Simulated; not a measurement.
# Preparing ZrO2 (P2_1/c) as a host crystal

Aim: the runs on the perfect crystal ZrO2 (P2_1/c) that a defect calculation needs first.

Method: plane-wave PAW DFT, PBEsol; relaxation of the host's cell and atoms; PAW set soft_1, in the first sound run; inputs show where later runs differ.

## (1) Starting point

It takes space group P2_1/c (No. 14, monoclinic). Conventional cell: a = 5.154 Å, b = 5.228 Å, c = 5.330 Å, α = 90.00°, β = 99.44°, γ = 90.00°. Zr has 7 O at 2.06 to 2.26 Å nearest. Nearest to O lie 3 Zr at 2.06 to 2.16 Å. Nearest to O lie 4 Zr at 2.16 to 2.26 Å. Farther neighbours and most contacts between anions are not listed.

## (2) Host cell relaxation

Lattice and positions are set free, within the symmetry that the program keeps.

cell/input.yaml reads:

```yaml
crystal:
  lattice:
    - [5.1539878, 0.0, 0.0]
    - [0.0, 5.2281087, 0.0]
    - [-0.873866, 0.0, 5.2575678]
  atoms:
    - { symbol: Zr, position: [0.72369083, 0.95785343, 0.79040241] }
    - { symbol: Zr, position: [0.72369083, 0.54214657, 0.29040241] }
    - { symbol: Zr, position: [0.27630917, 0.45785343, 0.70959759] }
    - { symbol: Zr, position: [0.27630917, 0.04214657, 0.20959759] }
    - { symbol: O, position: [0.0692086, 0.16628806, 0.84382813] }
    - { symbol: O, position: [0.0692086, 0.33371194, 0.34382813] }
    - { symbol: O, position: [0.55069697, 0.25742044, 0.02139567] }
    - { symbol: O, position: [0.44930303, 0.75742044, 0.47860433] }
    - { symbol: O, position: [0.55069697, 0.24257956, 0.52139567] }
    - { symbol: O, position: [0.44930303, 0.74257956, 0.97860433] }
    - { symbol: O, position: [0.9307914, 0.66628806, 0.65617187] }
    - { symbol: O, position: [0.9307914, 0.83371194, 0.15617187] }
basis:
  ecutwfc: 420
  xc_grid: 2
hamiltonian:
  xc: pbesol
  pseudopotentials: { kind: paw, paw: { folder: soft_1 }, xc_functional: pbe }
kpoints:
  mp_grid: { grid: [6, 6, 5] }
scf:
  occupations: { method: fixed }
  max_iter: 100
relax:
  f_tol: 0.005
  max_steps: 60
  cell: {}
output:
  forces: true
  stress: true
checkpoint:
  write: "../cell.run"
  compress: false
  write_wavefunctions: false
  write_every: 100000
```

The run is started by

```sh
$ dft run input.yaml --threads 32 --pin off --max-ram 84787MiB --backend cuda --events-out ev --progress --plain --runs-dir out --max-vram 78GiB
```

Numbers of over 12 decimals in the logs are rounded to 6 here.

What it wrote:

```text
[... repeated set-up lines and file paths are left out, and long positions are rounded to six places ...]
Engine: dft, aarch64-unknown-linux-gnu
Pseudopotentials: kind: paw
Pseudopotential: Zr, paw, valence charge 12, recommended cutoff 420 eV (normal), soft_1/Zr.paw
Pseudopotential: O, paw, valence charge 6, recommended cutoff 420 eV (normal), soft_1/O.paw
Functional definition: PBEsol
  exchange = pbesol_x
  correlation = pbesol_c
[...]
Crystal: 12 atoms, lattice volume = 141.668 Å³
Basis set: ecut = 420 eV, 2769 PW (Γ), exchange–correlation on 72×72×72 points (8 copies of the dense FFT grid, shifted against one another)
Bands: 60, of which v1, the nominal top of the filled ones, is band 48 counted from 1 (47 counted from 0)
Symmetry: 4 space group operations
Space group: P21/c (ITA 14), of the structure as read, at distance tolerance 5.2e-5 Å
k-points: 64 of 180
Non-local potential: Zr, projectors of the file, l = 0: 3, l = 1: 2, l = 2: 2, l = 3: 1
Non-local potential: O, projectors of the file, l = 0: 2, l = 1: 2, l = 2: 1
PAW form: soft (Blöchl's): semilocal exchange-correlation on the pseudo side does not see the compensation charge
PAW frozen core: Zr, regenerated for the run's functional, and the local potential with it (the file was generated under x = pbe(κ = 0.804, μ = 0.219515), c = pbe(β = 0.066725))
PAW frozen core: O, regenerated for the run's functional, and the local potential with it (the file was generated under x = pbe(κ = 0.804, μ = 0.219515), c = pbe(β = 0.066725))
PAW one-centre angular grid: Zr, 590 points (default); XC on 64 Gauss nodes
PAW one-centre angular grid: O, 110 points (default); XC on 64 Gauss nodes
Initial density: superposition of atomic densities (chi_scale 0.1, normalization cell, long waves kept (reshape's long-wave potential 0.02 eV rms))
Initial wavefunctions: pseudopotential atomic-orbital guess
[...]
Functional: x = pbesol(κ = 0.804, μ = 0.123457), c = pbesol(β = 0.046)
SCF iter   1: F=—  HF=-21023.572577 eV  |Δ(HF+E_count)|=         —  Δρ=5.12e-2  dr2=3.32e0  Hψ=12854
preconditioner: auto → Resta (q_TF=auto, 2.557 Å⁻¹)  ε∞=4.1  [insulator: Δε(μ)=3.447 eV  Ē_g=16.698 eV  n_scr=34 (ndim 8)  ℏωp=29.3 eV  f_vac=0.000  ε∞_Penn≈4.1]
SCF iter   2: F=—  HF=-21023.315486 eV  |Δ(HF+E_count)|=   2.57e-1  Δρ=3.02e-2  dr2=1.10e0  Hψ=4496
SCF iter   3: F=—  HF=-21023.238247 eV  |Δ(HF+E_count)|=   7.72e-2  Δρ=1.38e-2  dr2=2.76e-1  Hψ=5095
automatic band count: iteration 3 solves 56 bands in place of 60: the levels show a gap, and the empty bands left out lie too high to hold charge; the band table lists the bands solved (type scf.n_extra_bands for more)
[...]
SCF 1 converged in 9 iterations: F = -21023.195216 eV  dr2 = 3.51e-8
  greatest PAW one-centre occupation: 0.996 electrons in one spin orbital (limit 2), on the Zr atom at site 2 (counted from 0), in its partial waves of l = 0
relax step   1: F+E_penalty+E_count = -21023.19521624 eV  Δ(F+E_penalty+E_count) = +0.000e0 eV  max|allowed force component| = 6.885e-2 eV/Å  Δτ_max = 0.0000 Å  P = -3.245 GPa  Ω = 141.668 Å³  (9 SCF iters, dr2 threshold 1.00e-7 eV, accepted)
[... the SCF cycles and remarks between the steps are left out from here to the last step ...]
relax step   2: F+E_penalty+E_count = -21023.22150219 eV  Δ(F+E_penalty+E_count) = -2.629e-2 eV  max|allowed force component| = 4.329e-2 eV/Å  Δτ_max = 0.0075 Å  P = +0.820 GPa  Ω = 139.136 Å³  energy of the carried Pulay correction = +6.635e-3 eV  (6 SCF iters, dr2 threshold 1.20e-6 eV, accepted)
relax step   8: F+E_penalty+E_count = -21023.21772392 eV  Δ(F+E_penalty+E_count) = -1.603e-4 eV  max|allowed force component| = 9.122e-4 eV/Å  Δτ_max = 0.0022 Å  P = -0.003 GPa  Ω = 139.538 Å³  energy of the carried Pulay correction = +1.378e-4 eV  (5 SCF iters, dr2 threshold 2.41e-8 eV, accepted)
[...]
iter 1 solved again at ethr=1.64e-8 eV; its pass at ethr=3.10e-3 eV (dr2=1.57e-5 eV) is discarded
SCF iter   1: F=—  HF=-21023.217613 eV  |Δ(HF+E_count)|=         —  Δρ=3.72e-6  dr2=5.83e-9  Hψ=24512
[...]
SCF iter   2: F=—  HF=-21023.217598 eV  |Δ(HF+E_count)|=   1.48e-5  Δρ=1.86e-6  dr2=1.31e-9  Hψ=7814
SCF iter   3: F=—  HF=-21023.217598 eV  |Δ(HF+E_count)|=  8.66e-10  Δρ=9.58e-7  dr2=4.03e-10  Hψ=4615
SCF iter   4: F=-21023.217598 eV  HF=-21023.217598 eV  |Δ(HF+E_count)|=  4.47e-10  Δρ=2.96e-7  dr2=9.32e-11  Hψ=20396
SCF 9 converged in 4 iterations: F = -21023.217598 eV  dr2 = 9.32e-11
relax step   9: F+E_penalty+E_count = -21023.21759774 eV  Δ(F+E_penalty+E_count) = +1.262e-4 eV  max|allowed force component| = 9.071e-4 eV/Å  Δτ_max = 0.0000 Å  P = -0.004 GPa  Ω = 139.538 Å³  stress off target by 9.27e-3 GPa  SCF on the basis re-selected at this cell (its energy is not comparable with the rows above)  (4 SCF iters)
basis re-selected at this cell: Δ(F+E_penalty+E_count) = +1.262e-4 eV, ΔP = -0.001 GPa vs the last step (what re-selecting the basis moved, of the pressure what is left beyond the Pulay correction that the steps carried, after the strain that the cell walked [...]
SCF converged after 4 iterations
Free energy (F): -21023.217598 eV
Harris-Foulkes:  -21023.217598 eV  (|F-HF|=2.55e-11)
Internal energy: -21023.217598 eV  (E = F + TS)
E sigma→0 (E₀):  -21023.217598 eV
Fermi energy:    10.443520 eV
--- Per-component energies (eV) ---
  E_band       = -364.934221
  E_kinetic    = 2618.861253
  E_local      = -4937.108270  (includes V_loc(G=0)·N_el)
  E_nonlocal   = 714.969085
  E_hartree    = 1713.916935
  E_xc         = -1187.478902
  E_vxc        = -1464.820974  (∫ρ·V_xc dr)
  E_paw        = -12892.315557  (= ΣΔE_a)
  E_vpaw       = -724.675332  (= ΣTr[D̂ρ^β])
  E_aug_tail   = 0.006124  (compensation charges beyond the density's cutoff)
  E_ewald      = -7055.013453
  E_core_change = 0.945187  (= ΣΔE_core)
  E_smearing   = -0.000000  (= −TS)
  E_closure    = -0.000000  (closes the sum)
  Σ components = -21023.217598   (vs F -21023.217598, Δ=0.00e0)
--- Forces (eV/Å), atoms counted from 1 ---
  atom   1  Zr    -0.00000920     0.00000145     0.00003324
  atom   2  Zr    -0.00000920    -0.00000145     0.00003324
  atom   3  Zr     0.00000920     0.00000145    -0.00003324
  atom   4  Zr     0.00000920    -0.00000145    -0.00003324
  atom   5  O      0.00090714     0.00055178    -0.00005568
  atom   6  O      0.00090714    -0.00055178    -0.00005568
  [... 6 more lines of this table ...]
  max |Σ_I F_I| component: 1.08e-19 eV/Å
--- Stress (GPa, compression-positive) ---
       -0.004548       0.000000       0.001149
        0.000000       0.002452       0.000000
        0.001149       0.000000      -0.008989
  P = ⅓ Tr σ = -0.0037 GPa (-0.037 kbar)
--- Band table (eV; the first three rows and the last of 64) ---
  k-point 0: bands = ["-36.8815", "-36.8138", "-36.8059", "-36.8037", "-15.6209", "-15.5577", "-15.5555", "-15.1895", "-15.0957", [... rest cut ...]
  k-point 1: bands = ["-36.8747", "-36.8187", "-36.8060", "-36.8055", "-15.5845", "-15.5185", "-15.4929", "-15.2361", "-15.1607", [... rest cut ...]
--- Relaxed structure (7 steps of the walk, 7 accepted, 2 SCFs on fresh bases) ---
  F+E_penalty+E_count = -21023.21759774 eV   max|allowed force component| = 9.071e-4 eV/Å   (the final SCF, on the basis selected at the relaxed cell)
  cell:  # Å, volume = 139.5383 Å³
    - [5.127908, 7.896461396187345e-19, -0.0071125]
    - [8.010022554694678e-19, 5.211228, 5.831122196204252e-18]
    - [-0.876700, 5.730093496267719e-18, 5.222932]
  atoms:
    - { symbol: Zr, position: [0.722848, 0.956728, 0.790526] }
    - { symbol: Zr, position: [0.722848, 0.543272, 0.290526] }
    - { symbol: Zr, position: [0.277152, 0.456728, 0.709474] }
    - { symbol: Zr, position: [0.277152, 0.043272, 0.209474] }
    - { symbol: O, position: [0.069978, 0.163525, 0.841347] }
    - { symbol: O, position: [0.069978, 0.336475, 0.341347] }
  [... 6 more lines of this table ...]
```

Run time: 8.7 s. Hardware: 1 × NVIDIA GB200 with 32 threads of Arm Neoverse V2, shared host; peak memory 1 GiB.

Step by step:

| step | energy less that of the first step (eV) | largest force component (eV/Å) | pressure (GPa) | volume (Å³) |
| --- | --- | --- | --- | --- |
| 1 | 0.0000 | 0.0688 | -3.25 | 141.67 |
| 2 | -0.0263 | 0.0433 | 0.82 | 139.14 |
| 3 | -0.0268 | 0.0229 | 0.04 | 139.65 |
| 4 | -0.0269 | 0.0143 | -0.04 | 139.69 |
| 5 | -0.0272 | 0.0073 | -0.01 | 139.64 |
| 6 | -0.0274 | 0.0029 | 0.01 | 139.59 |
| 7 | -0.0223 | 0.0029 | -0.06 | 139.59 |
| 8 | -0.0225 | 0.0009 | 0.00 | 139.54 |
| 9* | -0.0224 | 0.0009 | 0.00 | 139.54 |

Relaxation steps marked * repeat the geometry before them on a plane-wave basis chosen anew for their cell, so energy and pressure can jump there. The log counts 2 steps on a newly chosen plane-wave basis, not all of them marked here; energy and pressure can jump at such steps.

Forces are held to the 4 operations that the run works with; a distortion that breaks them can't arise in this run.

| cell as run | before | after | change |
| --- | --- | --- | --- |
| a (Å) | 5.154 | 5.128 | -0.5 % |
| b (Å) | 5.228 | 5.211 | -0.3 % |
| c (Å) | 5.330 | 5.296 | -0.6 % |
| β (°) | 99.44 | 99.61 | +0.2 % |
| volume (Å³/atom) | 11.81 | 11.63 | -1.5 % |

The atoms that moved most (Å, as changes of fractional coordinates times the final cell):

| atom | dx | dy | dz | length |
| --- | --- | --- | --- | --- |
| O12 | -0.006 | 0.014 | 0.013 | 0.020 |
| O6 | 0.006 | 0.014 | -0.013 | 0.020 |
| O11 | -0.006 | -0.014 | 0.013 | 0.020 |
| O5 | 0.006 | -0.014 | -0.013 | 0.020 |
| Zr2 | -0.004 | 0.006 | 0.001 | 0.007 |
| Zr1 | -0.004 | -0.006 | 0.001 | 0.007 |
| Zr4 | 0.004 | 0.006 | -0.001 | 0.007 |
| Zr3 | 0.004 | -0.006 | -0.001 | 0.007 |

This step gave:

```
pressure : -0.003695 GPa
```

The relaxation ends with a largest force component of 9.1e-4 eV/Å and a pressure of 0.00 GPa.

## (3) Dielectric tensors of the host

The response to a uniform electric field gives the electronic dielectric tensor.

This step: plane-wave PAW DFPT, PBEsol; dielectric tensors, Born charges and zone-centre modes of the host; PAW set soft_1.

eps/input.yaml reads:

```yaml
crystal:
  lattice:
    - [5.1279083163, 0.0, -0.0071125001]
    - [0.0, 5.2112279209, 0.0]
    - [-0.8766996267, 0.0, 5.2229316043]
  atoms:
    - { symbol: Zr, position: [0.7228482262, 0.956728372, 0.7905263313] }
    - { symbol: Zr, position: [0.7228482262, 0.543271628, 0.2905263313] }
    - { symbol: Zr, position: [0.2771517738, 0.456728372, 0.7094736687] }
    - { symbol: Zr, position: [0.2771517738, 0.043271628, 0.2094736687] }
    - { symbol: O, position: [0.0699781314, 0.1635245298, 0.8413470271] }
    - { symbol: O, position: [0.0699781314, 0.3364754702, 0.3413470271] }
    - { symbol: O, position: [0.5513387855, 0.2577180443, 0.0204873365] }
    - { symbol: O, position: [0.4486612145, 0.7577180443, 0.4795126635] }
    - { symbol: O, position: [0.5513387855, 0.2422819557, 0.5204873365] }
    - { symbol: O, position: [0.4486612145, 0.7422819557, 0.9795126635] }
    - { symbol: O, position: [0.9300218686, 0.6635245298, 0.6586529729] }
    - { symbol: O, position: [0.9300218686, 0.8364754702, 0.1586529729] }
basis:
  ecutwfc: 420
hamiltonian:
  xc: pbesol
  pseudopotentials: { kind: paw, paw: { folder: soft_1 }, xc_functional: pbe }
kpoints:
  mp_grid: { grid: [5, 5, 5] }
scf:
  occupations: { method: fixed }
  max_iter: 100
phonons:
  method: dfpt
  dielectric: true
  rigid_motions: translations
```

What it wrote:

```text
[...]
Crystal: 12 atoms, lattice volume = 139.538 Å³
Basis set: ecut = 420 eV, 2735 PW (Γ), exchange–correlation on 72×72×72 points (8 copies of the dense FFT grid, shifted against one another)
Bands: 60, of which v1, the nominal top of the filled ones, is band 48 counted from 1 (47 counted from 0)
Symmetry: 4 space group operations
k-points: 63 of 125 (irreducible under 1 space group operation, time reversal used)
[...]
SCF iter   1: F=—  HF=-21023.643651 eV  |Δ(HF+E_count)|=         —  Δρ=5.20e-2  dr2=3.43e0  Hψ=12273
[...]
SCF iter   2: F=—  HF=-21023.354011 eV  |Δ(HF+E_count)|=   2.90e-1  Δρ=3.06e-2  dr2=1.13e0  Hψ=4608
[...]
SCF iter  11: F=-21023.217618 eV  HF=-21023.217618 eV  |Δ(HF+E_count)|=  6.84e-10  Δρ=1.97e-7  dr2=5.66e-11  Hψ=23947
SCF 1 converged in 11 iterations: F = -21023.217618 eV  dr2 = 5.66e-11
[...]
the response reads at least the filled bands of the reference SCF and the lowest empty band at each k-point, and that SCF's band table does not vouch for those bands. The notice of the band table in this run's record says why
[...]
NSCF: frozen V_eff on 1 k-points
[...]
NSCF: frozen V_eff on 39 k-points, pencils in batches of 32, up to order 240
[...]
DFPT response loops at q = (0, 0, 0) (fractional): preconditioner auto → Resta (q_TF=auto, 2.563 Å⁻¹)  ε∞=4.1 (no band partly filled); β = 1.00, the filter's whole step (`scf.mixing.beta` (0.50) is not read by the response loops at its default; [...]
[...]
DFPT response loops at Γ: preconditioner auto → Resta (q_TF=auto, 2.563 Å⁻¹)  ε∞=4.1 (no band partly filled); β = 1.00, the filter's whole step (`scf.mixing.beta` (0.50) is not read by the response loops at its default; [...]
── the response to a field inside a basis, on 6×6×6 k-points: an SCF that follows is theirs, and a resumed run solves both again ──
[...]
SCF 1 converged in 5 iterations: F = -21023.002618 eV  dr2 = 3.06e-8
[...]
SCF converged after 11 iterations
[...]
296.27      1             2.9694
        307.36      1             0.0000
        308.48      1            71.9658
        312.73      1             0.0000
        324.38      1             0.0000
        337.52      1             0.0000
        340.78      1            30.3565
        348.62      1            55.1999
        375.43      1             0.0000
        377.34      1             0.0000
        390.24      1            52.0718
        404.15      1            30.2893
        458.99      1             0.0000
        467.56      1            18.4956
        475.21      1            30.8649
        479.77      1             0.0000
        525.21      1             0.0000
        536.05      1             0.0000
        560.89      1            14.4302
        591.76      1             0.0000
        617.77      1             0.0000
        625.98      1             0.1253
        703.25      1            18.1510
        736.10      1             0.0000
  optical modes at Γ + LO–TO along q̂ = [1.0000, 0.0000, 0.0000]:
      ω (cm⁻¹)  modes    IR ((D/Å)²/amu)
        106.77      1             0.0000
        167.86      1             0.0000
        174.00      1             0.0000
        175.19      1             0.0654
        183.06      1             0.0000
        219.49      1             0.0000
        233.70      1             6.0832
        238.28      1             0.0081
        249.10      1            19.3788
        296.80      1             0.4778
        307.36      1             0.0000
        312.73      1             0.0000
        324.38      1             0.0000
        337.52      1             0.0000
        340.78      1            30.3565
        348.40      1            50.7268
[...]
optical modes at Γ + LO–TO along q̂ = [0.0000, 1.0000, 0.0000]:
      ω (cm⁻¹)  modes    IR ((D/Å)²/amu)
[...]
optical modes at Γ + LO–TO along q̂ = [0.0000, 0.0000, 1.0000]:
      ω (cm⁻¹)  modes    IR ((D/Å)²/amu)
[...]
467.56      1            18.4956
        471.48      1            29.4439
        479.77      1             0.0000
        525.21      1             0.0000
        536.05      1             0.0000
        560.89      1            14.4302
        591.76      1             0.0000
        617.77      1             0.0000
        625.98      1             0.1253
        654.51      1            90.1969
        706.80      1            24.6418
        736.10      1             0.0000
```

Wall time 24 s (1 × NVIDIA GB200 with 32 threads); peak memory 3.3 GiB.

In the SCF lines HF is the Harris–Foulkes energy and dr2 the Hartree energy of the density residual, in eV; the loop may stop once dr2 is under the threshold and the program's other checks hold. Hψ counts applications of the Hamiltonian.

Electronic dielectric tensor:

```
5.40 0.00 0.17
0.00 5.46 0.00
0.17 0.00 5.07
```

Static dielectric tensor:

```
23.33  0.00  1.23
 0.00 21.49  0.00
 1.23  0.00 17.10
```

The principal values of the electronic dielectric tensor are 5.00, 5.46 and 5.47. The principal values of the static dielectric tensor are 16.87, 21.49 and 23.57.

(Continued in part 2 of 2.)

[Logs are printed without paths, hosts, clocks, repeated set-up lines and the standing remarks that a program may print on its own settings, such as how far it seeks lower states.]

[Hosts, paths, dates, database ids (printed as entryN), source tags and the programs' standing remarks are cut or masked in the printed files.]

[Runs of the host that timed out are not shown.]

[For some hosts the program warned that the k-mesh of the response run may be too coarse for force constants and the static dielectric constant; such warnings are not always shown.]
